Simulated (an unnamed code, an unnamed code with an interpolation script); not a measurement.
# G0W0 band structure of Al2ZnSe4 (I-4), part 2 of 3

G0W0 gives levels on a mesh alone; what do the bands of Al2ZnSe4 (I-4) look like between the points?

unnamed code; LDA, Wannier functions and G0W0, plane waves, PAW. Known limits of the many-body steps: not at the basis limit; no spin-orbit coupling.

So far. Step 2 (LDA bands): The gap is direct, at Γ.

**3. Wannier functions (Al:3s Al:3p Se:4p) on 8×8×8**

Localised functions give a small Hamiltonian that interpolates between mesh points at no cost.

This step: maximally localised Wannier functions, LDA, plane waves, PAW; PAW set soft_1.

input.yaml

```yaml
crystal:
  lattice:
    - [-2.7515, 2.7515, 5.45]
    - [2.7515, -2.7515, 5.45]
    - [2.7515, 2.7515, -5.45]
  atoms:
    - { symbol: Al, position: [0.75, 0.25, 0.5] }
    - { symbol: Al, position: [0.5, 0.5, 0.0] }
    - { symbol: Zn, position: [0.0, 0.0, 0.0] }
    - { symbol: Se, position: [0.38, 0.39, 0.51] }
    - { symbol: Se, position: [0.61, 0.12, 0.99] }
    - { symbol: Se, position: [0.88, 0.87, 0.49] }
    - { symbol: Se, position: [0.13, 0.62, 0.01] }
kpoints:
  mp_grid: { grid: [4, 4, 4] }
hamiltonian:
  xc: lda
  pseudopotentials: { kind: paw, paw: { folder: soft_1 }, xc_functional: pbe }
scf:
  occupations: { method: fixed }
  n_extra_bands: 87
output:
  wannier:
    kmesh: [8, 8, 8]
    projections:
      - { species: Al, l: s, shell: 3 }
      - { species: Al, l: p, shell: 3 }
      - { species: Se, l: p, shell: 4 }
    minimise: true
    write_hr: true
    seedname: w
    conv_tol: 1.0e-06
    max_iter: 20000
    stability_check: false
    disentanglement:
      window: [-0.31, 15.39]
      frozen_window: [-0.31, 10.16]
      conv_tol: 1.0e-08
```

On the command line:

```
$ dft run input.yaml --threads 2 --pin off --max-ram 92160MiB --backend cuda --events-out ev --progress --plain --runs-dir out --devices 1 --max-vram 13GiB
```

Numbers of over 12 decimals in the logs are rounded to 6 here.

Output:

```text
[...]
GPUs: using 1 of 1 available (devices: 1).
[...]
GPU FFT provider: cuFFT
GPU libraries: cuBLAS 13.8.2, cuFFT 12.4.0, cuSOLVER 12.3.4
Crystal: 7 atoms, lattice volume = 165.042 Å³
Basis set: ecut = 420 eV, 3219 PW (Γ)
Bands: 128, of which v1, the nominal top of the filled ones, is band 41 counted from 1 (40 counted from 0)
Symmetry: 4 space group operations
[...]
k-points: 14 of 64 (time reversal used)
[...]
GPU buffer pool allocated for 91125 grid points (all kernels)
[...]
SCF iter   1: F=—  HF=-25811.731040 eV  |F-HF|=—  |Δ(HF+E_count)|=         —  Δρ=4.90e-2  dr2=3.15e0  ethr=3.10e-3  ⟨swp⟩=4.1  Hψ=6350  notcnv=0  defer=1156
[...]
SCF iter   9: F=-25810.674157 eV  HF=-25810.674157 eV  |F-HF|=7.31e-9  |Δ(HF+E_count)|=   1.28e-7  Δρ=3.55e-6  dr2=2.04e-8  ethr=1.22e-10  ⟨swp⟩=13.7  Hψ=14385  notcnv=0
SCF 1 converged in 9 iterations: F = -25810.674157 eV  dr2 = 2.04e-8
[...]
NSCF: frozen V_eff on 14 k-points
the band table was solved once the SCF had ended and its energy, with any forces and stress, was formed, with the checks that follow a solve (6756 applications of the Hamiltonian). They found nothing against the state; the energy, forces and stress were not computed again (output.eigenvalues in the input reference)
[...]
the Wannier pass solved 80 of the 512 points of its mesh, and has the states at the others by symmetry: states obtained by the crystal's operations at points that were solved too leave a residual of 3.54e-13 eV (read by the count's bands and the next), within 1.11e-5 eV
SCF converged after 9 iterations
Free energy (F): -25810.674157 eV
[...]
Internal energy: -25810.674157 eV  (E = F + TS)
E sigma→0 (E₀):  -25810.674157 eV
Fermi energy:    5.370327 eV
[...]
--- Band table (eV; the first three rows and the last of 14) ---
  k-point 0: bands = [... 37 lower, 3.7434, 5.3275, 5.3703, 5.3703, 7.5571, 8.0642, 9.2060, 10.5166, ... 83 higher]
  k-point 1: bands = [... 37 lower, 4.0546, 4.3265, 4.7418, 5.3462, 8.6760, 9.2543, 9.7175, 10.4813, ... 83 higher]
  k-point 2: bands = [... 37 lower, 4.4424, 4.9364, 5.0476, 5.3251, 8.0335, 8.9325, 9.5517, 10.6623, ... 83 higher]
  k-point 13: bands = [... 37 lower, 4.0266, 4.0266, 4.7902, 4.7902, 8.0776, 8.0776, 8.4076, 8.8524, ... 83 higher]
Wannier search: line search 1 of at most 20000: gauge-dependent spread (as the search counts it) 104.8970668 Å², largest recent change 5.3e0 Å² against conv_tol 1.0e-6 Å², 0 stops escaped
[...]
```

It took 3.2 min on 1 × NVIDIA H100 80GB HBM3 (shared by 6 runs) with 2 threads of AMD EPYC 7R13 (Zen 3), shared host; peak memory 2.4 GiB.

w.win, one line in 2:

```text
! dft wannier90 interface
! states of the run's bands (counted from 1): 1-59
num_wann  = 20
conv_tol = 1e-6
dis_win_min = -0.31
dis_froz_min = -0.31
dis_num_iter = 10000
guiding_centres = true
write_hr = true
begin unit_cell_cart
                  -2.7515                   2.7515                     5.45
                   2.7515                   2.7515                    -5.45

Al                      0.75                     0.25                      0.5
Zn                       0.0                      0.0                      0.0
Se                      0.61                     0.12                     0.99
Se                      0.13                     0.62                     0.01
```

Numbers from this step:

```
gauge-invariant spread     : 70.41 Å²
diagonal spread            : 0.2228 Å²
off-diagonal spread        : 8.738 Å²
total spread               : 79.37 Å²
least projectability       : 5.41e-5
localisation steps         : 9945
disentanglement steps      : 1836
r.m.s. interpolation error : 0.002812 eV
r.m.s. error near the gap  : 0.003619 eV
```

Near the gap the model misses directly solved bands by 3.6 meV r.m.s. and by 82 meV at most in the window tested. This tests the starting bands, not the corrections carried with them.

Wannier functions, by row:

```
function   x (Å)   y (Å)   z (Å)  spread (Å²)  nearest atom  distance (Å)
       1  -0.166   3.344   3.032        5.383           Al1         0.688
       2  -0.561   -0.66   4.901         5.19           Al2         1.026
       3    2.03   2.653   5.651        5.355           Zn3         0.756
       4   0.722   5.602   0.201        5.355           Zn3         0.756
       5   0.166   2.159   3.032        5.383           Al1         0.688
       6   0.561    0.66   4.901         5.19           Al2         1.026
       7   0.697  -0.676   5.983        5.884           Al2         1.107
       8  -0.697   0.676   5.983        5.884           Al2         1.107
       9   1.248   1.441   1.417        3.474           Se4         0.194
      10   1.422   1.421   1.365        2.938           Se4          0.07
      11   1.401   1.325   1.486        2.538           Se4         0.091
      12   1.391   4.064   -1.51        2.616           Se5         0.094
      13   1.221   4.197  -1.264        3.148           Se5         0.251
      14   1.452   4.189  -1.436         3.16           Se5         0.141
      15   1.504   1.312   6.866        3.474           Se6         0.194
      16   1.329    1.33   6.815        2.939           Se6          0.07
      17    1.35   1.427   6.936        2.538           Se6         0.091
      18   1.361  -1.312    3.94        2.616           Se7         0.094
      19    1.53  -1.446   4.186        3.148           Se7         0.251
      20     1.3  -1.437   4.014         3.16           Se7         0.141
```

Frozen up to 4.79 eV; above it the model need not follow the bands. Electronic bands along the path, in eV, zero at the valence-band top:

```
     point  band 38  band 39  band 40  band 41  band 42  band 43  band 44  band 45
         Γ    -1.63    -0.04     0.00     0.00     2.19     2.69     3.84     5.15
   halfway    -1.32    -1.04    -0.63    -0.02     3.31     3.88     4.35     5.22
         X    -0.93    -0.43    -0.32    -0.05     2.66     3.56     4.18     5.77
   halfway    -0.93    -0.61    -0.33    -0.11     2.92     3.72     4.04     5.76
         P    -0.92    -0.82    -0.34    -0.16     3.34     3.70     3.90     5.73
   halfway    -1.17    -0.93    -0.55    -0.35     3.68     3.95     4.25     5.15
         N    -1.44    -1.02    -0.93    -0.35     4.16     4.36     4.44     5.02
   halfway    -1.47    -1.13    -0.36    -0.15     3.46     3.72     3.91     4.57
         Γ    -1.63    -0.04     0.00     0.00     2.19     2.69     3.84     5.15
   halfway    -1.47    -1.02    -0.31    -0.31     2.94     3.46     3.63     3.63
         M    -1.34    -1.34    -0.58    -0.58     2.71     2.71     3.04     3.48
   halfway    -1.49    -1.10    -0.72    -0.48     2.87     3.17     3.42     3.95
         S    -1.46    -1.29    -0.61    -0.27     3.45     3.99     4.13     4.67
jump to S0    -1.46    -1.29    -0.61    -0.27     3.45     3.99     4.13     4.67
   halfway    -1.42    -1.06    -0.57    -0.27     3.80     4.01     4.45     4.60
         Γ    -1.63    -0.04     0.00     0.00     2.19     2.69     3.84     5.15
 jump to X    -0.93    -0.43    -0.32    -0.05     2.66     3.56     4.18     5.77
   halfway    -0.95    -0.49    -0.34    -0.12     2.75     3.64     4.37     5.59
         R    -0.99    -0.61    -0.42    -0.27     2.98     3.82     4.75     5.15
 jump to G    -0.99    -0.61    -0.42    -0.27     2.98     3.82     4.75     5.04
   halfway    -1.21    -1.00    -0.74    -0.52     3.33     3.39     3.69     4.00
         M    -1.34    -1.34    -0.58    -0.58     2.71     2.71     3.04     3.48
```

The same for Kohn-Sham, solved directly:

```
point  band 38  band 39  band 40  band 41  band 42  band 43  band 44  band 45
    Γ    -1.63    -0.04     0.00     0.00     2.19     2.69     3.84     5.15
    X    -0.93    -0.43    -0.32    -0.05     2.66     3.56     4.18     5.29
    P    -0.92    -0.82    -0.34    -0.16     3.34     3.70     3.90     5.32
    N    -1.44    -1.02    -0.93    -0.35     4.16     4.36     4.44     4.95
    Γ    -1.63    -0.04     0.00     0.00     2.19     2.69     3.84     5.15
    M    -1.34    -1.34    -0.58    -0.58     2.71     2.71     3.04     3.48
    S    -1.46    -1.29    -0.61    -0.27     3.45     3.99     4.13     4.67
   S0    -1.46    -1.29    -0.61    -0.27     3.45     3.99     4.13     4.67
    Γ    -1.63    -0.04     0.00     0.00     2.19     2.69     3.84     5.15
    X    -0.93    -0.43    -0.32    -0.05     2.66     3.56     4.18     5.29
    R    -0.99    -0.61    -0.42    -0.27     2.98     3.82     4.75     5.01
    G    -0.99    -0.61    -0.42    -0.27     2.98     3.82     4.75     5.01
    M    -1.34    -1.34    -0.58    -0.58     2.71     2.71     3.04     3.48
```

**4. G0W0 at every point of the mesh: 4×4×4 mesh, 688 empty bands, screening to 150 eV, PAW set soft_1 files**

G0W0 replaces the xc potential by the self-energy, built once from these orbitals. Only a window of levels is corrected, while the sums run over the empty bands that the input names.

This step: G0W0 on LDA, plane waves, PAW; PAW set soft_1.

input.yaml, the sections that differ from step 3:

```yaml
scf:
  occupations: { method: fixed }
gw:
  n_empty_bands: 688
  ecut_chi: 150.0
  qp_bands: [v12, c6]
  screening: { model: contour_deformation }
# crystal, kpoints, hamiltonian: as in step 3
# output: removed
```

Output:

```text
GPUs: using 1 of 1 available (devices: 1).
[...]
GPU FFT provider: cuFFT
GPU libraries: cuBLAS 13.8.2, cuFFT 12.4.0, cuSOLVER 12.3.4
Crystal: 7 atoms, lattice volume = 165.042 Å³
Basis set: ecut = 420 eV, 3219 PW (Γ)
Bands: 50, of which v1, the nominal top of the filled ones, is band 41 counted from 1 (40 counted from 0)
Symmetry: 4 space group operations
[...]
k-points: 14 of 64 (time reversal used)
[...]
GPU buffer pool allocated for 91125 grid points (all kernels)
[...]
SCF iter   1: F=—  HF=-25811.731146 eV  |F-HF|=—  |Δ(HF+E_count)|=         —  Δρ=4.90e-2  dr2=3.15e0  ethr=3.10e-3  ⟨swp⟩=4.4  Hψ=2411  notcnv=0  defer=91
[...]
SCF iter   9: F=-25810.674157 eV  HF=-25810.674157 eV  |F-HF|=2.03e-9  |Δ(HF+E_count)|=   2.22e-7  Δρ=4.33e-6  dr2=4.58e-8  ethr=1.22e-10  ⟨swp⟩=9.4  Hψ=2951  notcnv=0
SCF 1 converged in 9 iterations: F = -25810.674157 eV  dr2 = 4.58e-8
[...]
G₀W₀ screening: q 1/14
[... further progress lines ...]
[...]
SCF converged after 9 iterations
Free energy (F): -25810.674157 eV
[...]
Internal energy: -25810.674157 eV  (E = F + TS)
E sigma→0 (E₀):  -25810.674157 eV
Fermi energy:    5.370301 eV
[...]
--- Band table (eV; the first three rows and the last of 14) ---
  k-point 0: bands = [... 37 lower, 3.7434, 5.3274, 5.3703, 5.3703, 7.5571, 8.0642, 9.2060, 10.5166, ... 5 higher]
  k-point 1: bands = [... 37 lower, 4.0545, 4.3265, 4.7418, 5.3462, 8.6760, 9.2543, 9.7175, 10.4813, ... 5 higher]
  k-point 2: bands = [... 37 lower, 4.4424, 4.9363, 5.0476, 5.3251, 8.0335, 8.9325, 9.5517, 10.6623, ... 5 higher]
  k-point 13: bands = [... 37 lower, 4.0266, 4.0266, 4.7902, 4.7902, 8.0776, 8.0776, 8.4076, 8.8524, ... 5 higher]
--- G₀W₀: contour deformation, 7 samples at zero and on the imaginary axis and 3 off it, 64 q-points, 688 empty bands' worth ---
  eigenvalues of the whole cell's RPA ε∞ on this k-mesh (on a slab, of 1 + 4πα/V) = 6.1720, 6.1720, 6.2209; static W/v taken at q = 0 is 0.161633
    ik  band        ε_KS         Σx   Σc(E_QP)       V_xc       Z   E_QP_lin       E_QP  E_QP is
     0    30     -0.0772   -24.7047     4.7037   -19.0826  0.6982    -1.0095    -0.9955  root
     0    31      0.5309   -17.6488     3.1233   -13.8717  0.7047    -0.1271    -0.1229  root
     0    32      1.9578   -17.3771     2.7158   -13.8637  0.7310     1.1418     1.1603  root
     0    33      2.3493   -16.7394     2.3568   -13.5889  0.7432     1.5397     1.5557  root
     0    34      2.3493   -16.7394     2.3568   -13.5889  0.7432     1.5397     1.5557  root
     0    35      2.4794   -17.0075     2.8284   -13.4299  0.7152     1.7071     1.7302  root
     0    36      2.7578   -18.2507     2.7395   -14.6682  0.7367     1.8939     1.9148  root
     0    37      3.7434   -17.4498     2.1300   -14.5443  0.7559     2.9562     2.9679  root
     0    38      3.7434   -17.4498     2.1300   -14.5443  0.7559     2.9562     2.9679  root
     0    39      5.3274   -18.3516     1.6213   -16.0148  0.7717     4.6051     4.6120  root
     0    40      5.3703   -18.4274     1.6394   -16.0608  0.7713     4.6360     4.6431  root
     0    41      5.3703   -18.4274     1.6394   -16.0608  0.7713     4.6360     4.6431  root
     0    42      7.5571    -9.2902    -3.7893   -13.7721  0.7990     8.2544     8.2496  root
     0    43      8.0642    -6.1345    -3.6758   -10.2057  0.8028     8.4613     8.4596  root
[...]
13    43      8.0776    -6.2689    -3.6619   -10.3305  0.8019     8.4790     8.4772  root
    13    44      8.4076    -7.5635    -3.8677   -12.0317  0.7971     9.0121     9.0081  root
    13    45      8.8524    -7.0739    -3.8949   -11.5150  0.7959     9.4023     9.3987  root
    13    46      9.3570    -7.6913    -4.0578   -12.3156  0.7901     9.9278     9.9235  root
    13    47      9.5148    -8.7478    -4.1909   -13.6324  0.7853    10.2151    10.2085  root
```

It took 3.6 min on 1 × NVIDIA H100 80GB HBM3 (shared by 6 runs) with 2 threads; peak memory 2.3 GiB.

This step gave:

```yaml
bands_summed: 729
rpa_eps_infinity_on_this_mesh_eigenvalues: 6.172, 6.172, 6.221
plane_waves_in_the_screening_matrix: 711
q_points_in_the_mesh: 64
g0w0_gap_on_the_mesh: 3.607 eV
k_of_the_valence_top: 0, 0, 0
k_of_the_conduction_bottom: 0, 0, 0
starting_gap_on_the_mesh: 2.187 eV
z_at_the_valence_top: 0.7713
z_at_the_conduction_bottom: 0.7990
least_direct_g0w0_gap_on_the_computed_points: 3.607 eV
```

The gap on the mesh goes from 2.19 eV to 3.61 eV, a correction of +1.42 eV. Between the two edge states, bare exchange in place of the xc potential would open the gap by 6.85 eV, and correlation takes back 5.43 eV.

[end of part 2 of 3]

[Paths, hosts, dates, memory and timing lines, banners, echoed tables and standing remarks are left out of the program output.]

[Logs are printed without paths, hosts, clocks, repeated set-up lines and the standing remarks that a program may print on its own settings, such as how far it seeks lower states.]

[Runs of the session that timed out or met a known fault of the program may be left out.]

[Hosts, paths, dates, database ids (printed as entryN), source tags and the programs' standing remarks are cut or masked in the printed files.]
